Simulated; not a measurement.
# AlAu (Pm-3m): a soft mode frozen in

Aim: this structure of AlAu (Pm-3m) is to be tested for unstable modes, and one is followed downhill.

Calculated with an electronic-structure code; DFT PBEsol, scalar-relativistic, plane waves, PAW; PAW set soft_1.

Report form: the programs' logs are mostly left out.

## 1. Set-up

The structure is cubic, space group Pm-3m (No. 221). The conventional cell has a = 3.177 Å, b = 3.177 Å, c = 3.177 Å, α = 90.00°, β = 90.00°, γ = 90.00°. Al has 8 Au at 2.75 Å nearest. Nearest to Au lie 8 Al at 2.75 Å. Farther neighbours are not listed.

## 2. Response at finite wavevector

The cell comes from relaxations at this level that are not shown. Stability and thermal properties need the whole zone. Linear response on a 4×4×4 q mesh gives force constants as far as a supercell of that size would.

The input, input.yaml:

```yaml
crystal:
  lattice:
    - [3.1773803787, 0.0, 0.0]
    - [0.0, 3.1773803787, 0.0]
    - [0.0, 0.0, 3.1773803787]
  atoms:
    - { symbol: Al, position: [0.0, 0.0, 0.0] }
    - { symbol: Au, position: [0.5, 0.5, 0.5] }
kpoints:
  mp_grid: { grid: [16, 16, 16] }
hamiltonian:
  xc: pbesol
  pseudopotentials: { kind: paw, paw: { folder: soft_1 }, xc_functional: pbe }
scf:
  occupations: { method: methfessel_paxton, width: 0.2 }
output:
  eigenvalues: true
phonons:
  method: dfpt
  qmesh: [4, 4, 4]
  temperatures: { t_max: 1000, t_step: 50 }
  qpath:
    path:
      - [[0.0, 0.0, 0.0], [0.0, 0.5, 0.0], [0.5, 0.5, 0.0], [0.0, 0.0, 0.0], [0.5, 0.5, 0.5], [0.0, 0.5, 0.0]]
      - [[0.5, 0.5, 0.5], [0.5, 0.5, 0.0]]
    npoints: 10
```

Launch:

```bash
> dft run input.yaml --threads 4 --pin off --max-ram 10240MiB --backend cpu --events-out ev --progress --plain --runs-dir out
```

Elapsed: 3.6 min, on 4 threads of Intel Xeon 6975P-C (Granite Rapids), shared host; peak memory 2.5 GiB.

Numbers from this step:

```yaml
volume_per_atom: 16.04 Å³
gap_on_the_k_mesh: 0 eV
sum_rule_residual_before_enforcement: 1.26e-4 eV/Å²
lowest_frequency_on_the_path: -42.52 cm⁻¹
point_group: m-3m
highest_frequency_on_the_path_or_at_a_solved_wavevector: 283.2 cm⁻¹
highest_optical_mode_at_the_zone_centre_no_lo_to_term: 158.2 cm⁻¹
lowest_optical_zone_centre_mode: 158.2 cm⁻¹
lowest_mode_on_the_q_mesh_acoustic_modes_at_gamma_apart: -42.52 cm⁻¹
```

Frequencies (cm⁻¹) solved at each irreducible wavevector; negative means imaginary. Frequencies by wavevector, by row:

```
q in reciprocal lattice units  star  mode 1  mode 2  mode 3  mode 4  mode 5  mode 6
                        0 0 0     1       0       0       0   158.2   158.2   158.2
                     0 0 0.25     6    22.7    22.7    64.9   170.9   170.9     225
                     0 0 -0.5     3    30.9    30.9    79.7   178.6   178.6   283.2
                  0 0.25 0.25    12   -10.8      26    68.6   172.9   201.2   240.2
                  0 0.25 -0.5    12    20.2    49.1    49.3   172.5   212.1   256.5
                  0 -0.5 -0.5     3   -42.5   -42.5   -23.1   163.8   234.7   234.7
               0.25 0.25 0.25     8    39.4    39.4      49   200.4   200.4   230.8
               0.25 0.25 -0.5    12    32.5    34.8    54.6   200.8   207.1   237.9
               0.25 -0.5 -0.5     6    36.6    36.6    58.3   197.3   226.9   226.9
               -0.5 -0.5 -0.5     1    69.4    69.4    69.4   219.9   219.9   219.9
```

Interpolated from a 4×4×4 q mesh. Phonon branches along the path, in cm⁻¹:

```
    point  branch 1  branch 2  branch 3  branch 4  branch 5  branch 6
        Γ         0         0         0       158       158       158
  halfway        23        23        65       171       171       225
        X        31        31        80       178       178       283
  halfway        20        49        49       172       212       256
        M       -42       -42       -23       164       235       235
  halfway       -11        26        69       173       201       240
        Γ         0         0         0       158       158       158
  halfway        39        39        49       200       200       231
        R        69        69        69       220       220       220
  halfway        32        35        55       201       207       238
        X        31        31        80       178       178       283
jump to R        69        69        69       220       220       220
  halfway        37        37        58       197       227       227
        M       -42       -42       -23       164       235       235
```

Symmetry leaves 10 wavevectors to solve. The lowest mode among them, the acoustic zeros apart, lies at q = (0, -0.5, -0.5) and is imaginary, 42.5i cm⁻¹, so the energy falls along it.

## 3. The mode frozen in, largest atomic shift 0 Å

The mode followed lies at q = (0, -0.5, -0.5) with frequency 42.5i cm⁻¹ and is 2-fold degenerate, the softest among the wavevectors solved. At small amplitude the distorted cell has space group no. 51 by a symmetry search on the positions. The undistorted cell that holds it gives the zero of energy on the same k mesh.

System of this step: AlAu. It takes space group Pm-3m (No. 221, cubic). The conventional cell has a = 3.177 Å, b = 3.177 Å, c = 3.177 Å, α = 90.00°, β = 90.00°, γ = 90.00°. Al has 8 Au at 2.75 Å nearest. Nearest to Au lie 8 Al at 2.75 Å. Farther neighbours are not listed.

input.yaml, the sections that differ from step 2:

```yaml
crystal:
  lattice:
    - [-3.1773803787, 0.0, 0.0]
    - [0.0, -3.1773803787, -3.1773803787]
    - [0.0, -3.1773803787, 3.1773803787]
  atoms:
    - { symbol: Al, position: [0.0, 0.0, 0.0] }
    - { symbol: Al, position: [0.0, 0.5, 0.5] }
    - { symbol: Au, position: [0.5, 0.0, 0.5] }
    - { symbol: Au, position: [0.5, 0.5, 0.0] }
kpoints:
  mp_grid: { grid: [14, 10, 10] }
output:
  forces: true
  stress: true
  eigenvalues: true
# hamiltonian, scf: as in step 2
# phonons: removed
```

Elapsed: 2 s, on 4 threads; peak memory 0.55 GiB.

This step gave:

```yaml
pressure: -0.08309 GPa
energy_from_the_undistorted_cell: 0 meV/atom
```

The run ends at a pressure of -0.08 GPa.

## 4. The mode frozen in, largest atomic shift 0.14 Å

The atoms are moved along the unstable eigenvector, the largest shift by 0.14 Å, with the cell fixed.

input.yaml, the sections that differ from step 3:

```yaml
crystal:
  lattice:
    - [-3.1773803787, 0.0, 0.0]
    - [0.0, -3.1773803787, -3.1773803787]
    - [0.0, -3.1773803787, 3.1773803787]
  atoms:
    - { symbol: Al, position: [0.0, 0.031156153, 0.0] }
    - { symbol: Al, position: [0.0, 0.468843847, 0.5] }
    - { symbol: Au, position: [0.5, -0.0305718594, 0.5] }
    - { symbol: Au, position: [0.5, 0.5305718594, 0.0] }
# kpoints, hamiltonian, scf, output: as in step 3
```

The job ended after 3.6 s (4 threads; peak memory 0.65 GiB).

This step gave:

| Quantity | Value |
| --- | --- |
| pressure | -0.1891 GPa |
| energy from the undistorted cell | -4.599 meV/atom |

The energy, extrapolated to zero smearing, is -4.60 meV/atom against the undistorted cell.

The run ends at a pressure of -0.19 GPa, with forces up to 0.086 eV/Å.

## 5. Energy along the mode, all amplitudes (two of the runs are shown above)

An imaginary frequency means negative curvature, so the energy should fall and then rise again as anharmonic terms take over.

This step gave:

| Property | Result |
| --- | --- |
| depth at the lowest point sampled | 4.599 meV/atom |
| largest atomic shift at that point | 0.14 Å |

Energy from the parent against largest atomic shift:

```
largest atomic shift (Å)  energy from the parent (meV/atom)
                   0.000                                  0
                   0.040                             -0.578
                   0.080                              -2.14
                   0.140                              -4.60
                   0.220                              -1.95
                   0.320                               25.4
```

Displacement at unit largest shift by atom:

```
atom  x (Å)   y (Å)   z (Å)   size
 Al1  0.000  -0.707  -0.707  1.000
 Al2  0.000   0.707   0.707  1.000
 Au3  0.000   0.694   0.694  0.981
 Au4  0.000  -0.694  -0.694  0.981
```

The lowest of the steps tried is at 0.14 Å, 4.60 meV/atom below the parent; the bottom of the well need not coincide with a step.

## 6. Relaxing from the distorted cell

Starting from the lowest point found, all atoms and the cell are let go, so that strain and other modes of the same symmetry can join in.

input.yaml, as its differences from that of step 4:

```diff
@@ -21 +21,6 @@
   eigenvalues: true
+relax:
+  adjacent_minimum: "off"
+  f_tol: 0.002
+  max_steps: 120
+  cell: { stress_tol: 0.03 }
```

Run time: 34 s. Hardware: 4 threads; peak memory 0.72 GiB; 2.1 min of CPU time.

Step by step:

```
step  energy less that of the first step (eV)  largest force component (eV/Å)  pressure (GPa)  volume (Å³)
   1                                   0.0000                          0.0606           -0.19        64.16
   2                                  -0.0304                          0.0473            0.11        63.88
   3                                  -0.0662                          0.0445            0.07        63.76
   4                                  -0.0687                          0.0300            0.26        63.61
   5                                  -0.0706                          0.0140           -0.34        63.92
   6                                  -0.0708                          0.0128            0.40        63.58
   7                                  -0.0713                          0.0036            0.10        63.72
   8                                  -0.0716                          0.0020           -0.05        63.80
   9                                  -0.0721                          0.0020            0.09        63.80
  10                                  -0.0721                          0.0003            0.00        63.84
 11*                                  -0.0724                          0.0004            0.01        63.84
```

Relaxation steps marked * repeat the geometry before them on a plane-wave basis chosen anew for their cell, so energy and pressure can jump there.

The run keeps the 8 symmetry operations that it works with, so distortions that break them were not tested.

```
     cell as run  before  after  change
           a (Å)   3.177  2.969  -6.6 %
           b (Å)   4.493  4.595  +2.3 %
           c (Å)   4.493  4.679  +4.1 %
volume (Å³/atom)   16.04  15.96  -0.5 %
```

The atoms that moved most (Å, as changes of fractional coordinates times the final cell):

```
atom     dx      dy      dz  length
 Au3  0.000   0.063   0.063   0.090
 Au4  0.000  -0.063  -0.063   0.090
 Al1  0.000  -0.057  -0.057   0.080
 Al2  0.000   0.057   0.057   0.080
```

This step gave:

```yaml
pressure: 0.005175 GPa
volume_per_atom: 15.96 Å³
```

The distorted start has space group Pmma; the relaxation ends in Pmma.

## 7. The new phase in its own primitive cell

The relaxed structure is symmetrised, reduced to its primitive cell and relaxed tightly, as its phonons need.

input.yaml, the sections that differ from step 6:

```yaml
crystal:
  lattice:
    - [4.6789611373, 0.0, 0.0]
    - [0.0, 2.9690964748, 0.0]
    - [0.0, 0.0, 4.5951761288]
  atoms:
    - { symbol: Al, position: [0.75, 0.0, 0.7985992052] }
    - { symbol: Al, position: [0.25, 0.0, 0.2014007948] }
    - { symbol: Au, position: [0.25, 0.5, 0.6999104315] }
    - { symbol: Au, position: [0.75, 0.5, 0.3000895685] }
kpoints:
  mp_grid: { grid: [10, 14, 10] }
relax:
  adjacent_minimum: "off"
  f_tol: 0.001
  max_steps: 60
  cell: { stress_tol: 0.01 }
# hamiltonian, scf, output: as in step 6
```

The job ended after 9.5 s (4 threads; peak memory 0.71 GiB).

Little changed from the start: no atom moved by 0.005 Å and no cell edge by 0.1 %.

Numbers from this step:

```
pressure : -0.002122 GPa
```

The largest force component left is 0.096 meV/Å and the pressure is -0.002 GPa, within the tolerances set. The cell now holds 15.96 Å³/atom.

## 8. Modes of the new phase, k-mesh 10×14×10

A relaxed structure may still be a saddle point, so its zone-centre modes are computed. No field response is asked, since the mesh shows no gap.

input.yaml, the sections that differ from step 7:

```yaml
crystal:
  lattice:
    - [4.6795279417, 0.0, 0.0]
    - [0.0, 2.9686298612, 0.0]
    - [0.0, 0.0, 4.595594516]
  atoms:
    - { symbol: Al, position: [0.75, 0.0, 0.7986651996] }
    - { symbol: Al, position: [0.25, 0.0, 0.2013348004] }
    - { symbol: Au, position: [0.25, 0.5, 0.6998470852] }
    - { symbol: Au, position: [0.75, 0.5, 0.3001529148] }
output:
  eigenvalues: true
phonons:
  method: dfpt
# kpoints, hamiltonian, scf: as in step 7
# relax: removed
```

Elapsed: 39 s, on 4 threads; peak memory 1.5 GiB; 2.3 min of CPU time.

This step gave:

* sum-rule residual before enforcement: 5.71e-5 eV/Å²
* point group: mmm
* highest optical mode at the zone centre (no LO-TO term): 266.1 cm⁻¹
* lowest optical zone-centre mode: -26.24 cm⁻¹

Patterns of degenerate modes are one choice out of their space. The modes at Γ (shares of kinetic energy by element, %) (negative means imaginary):

```
mode  frequency (cm⁻¹)  symmetry  Al %  Au %
   1             -26.2       B3g     1    99
   2               0.0  acoustic    12    88
   3               0.0  acoustic    12    88
   4               0.0  acoustic    12    88
   5              67.6        Ag     7    93
   6              69.4       B2g    10    90
   7             129.5       B3u    88    12
   8             133.3       B2u    88    12
   9             144.8       B3g    99     1
  10             203.8       B1u    88    12
  11             225.8       B2g    90    10
  12             266.1        Ag    93     7
```

Displacements in mode 1 (-26.2 cm⁻¹), the largest set to 1:
```
Al1  0.00 -0.33  0.00
Al2  0.00  0.33  0.00
Au3  0.00  1.00  0.00
Au4  0.00 -1.00  0.00
```

Displacements in mode 5 (67.6 cm⁻¹), the largest set to 1:
```
Al1  0.00  0.00 -0.73
Al2  0.00  0.00  0.73
Au3  0.00  0.00  1.00
Au4  0.00  0.00 -1.00
```

Before it was imposed, the acoustic sum rule was missed by 5.7e-5 eV/Å². Small misses are needed for a sound result but don't prove that mesh and cutoff are converged. The lowest optical mode is imaginary, 26.2i cm⁻¹, so the energy falls along it.

## 9. Results

```
unstable mode of the parent                                                      : q = (0, -0.5, -0.5), 42i cm⁻¹
depth at the lowest point sampled                                                : 4.60 meV/atom
largest atomic shift at that point                                               : 0.14 Å
space group reached (within 0.01 Å)                                              : Pmma
energy gained over the parent (first relaxation, on the mesh of the frozen mode) : 22.7 meV/atom
volume per atom, phase reached                                                   : 16.0 Å³
lowest optical zone-centre mode, phase reached                                   : -26.2 cm⁻¹
highest optical mode at the zone centre (no LO-TO term), phase reached           : 266 cm⁻¹
```

Along this mode the structure falls into Pmma, 22.7 meV/atom below the parent. At the parent's cell the well is 4.599 meV/atom deep on the steps tried, with its lowest point at a shift of 0.14 Å. Relaxing atoms and cell changes the gain by +18.13 meV/atom against the lowest step (energies at zero smearing). Most of the total comes from this relaxation. The new phase still has an imaginary mode at the zone centre of its cell, so it is a saddle point on the way to a lower structure. Of the 4 patterns followed to their end from this parent, this one ends 2.26 meV/atom above the lowest, P4/nmm. Each path keeps the symmetry of its pattern, so a lower phase may lie along a pattern not tried. With no gap, or one that is small against the smearing, the frequencies hang on the k mesh and the smearing, most of all near Kohn anomalies. Spin-orbit coupling is left out, which can matter for the heavy elements here. The PAW files were made for PBE and serve the other functionals too.

[Logs are printed without paths, hosts, clocks, repeated set-up lines and the standing remarks that a program may print on its own settings, such as how far it seeks lower states.]

[Hosts, paths, dates, database ids (printed as entryN), source tags and the programs' standing remarks are cut or masked in the printed files.]
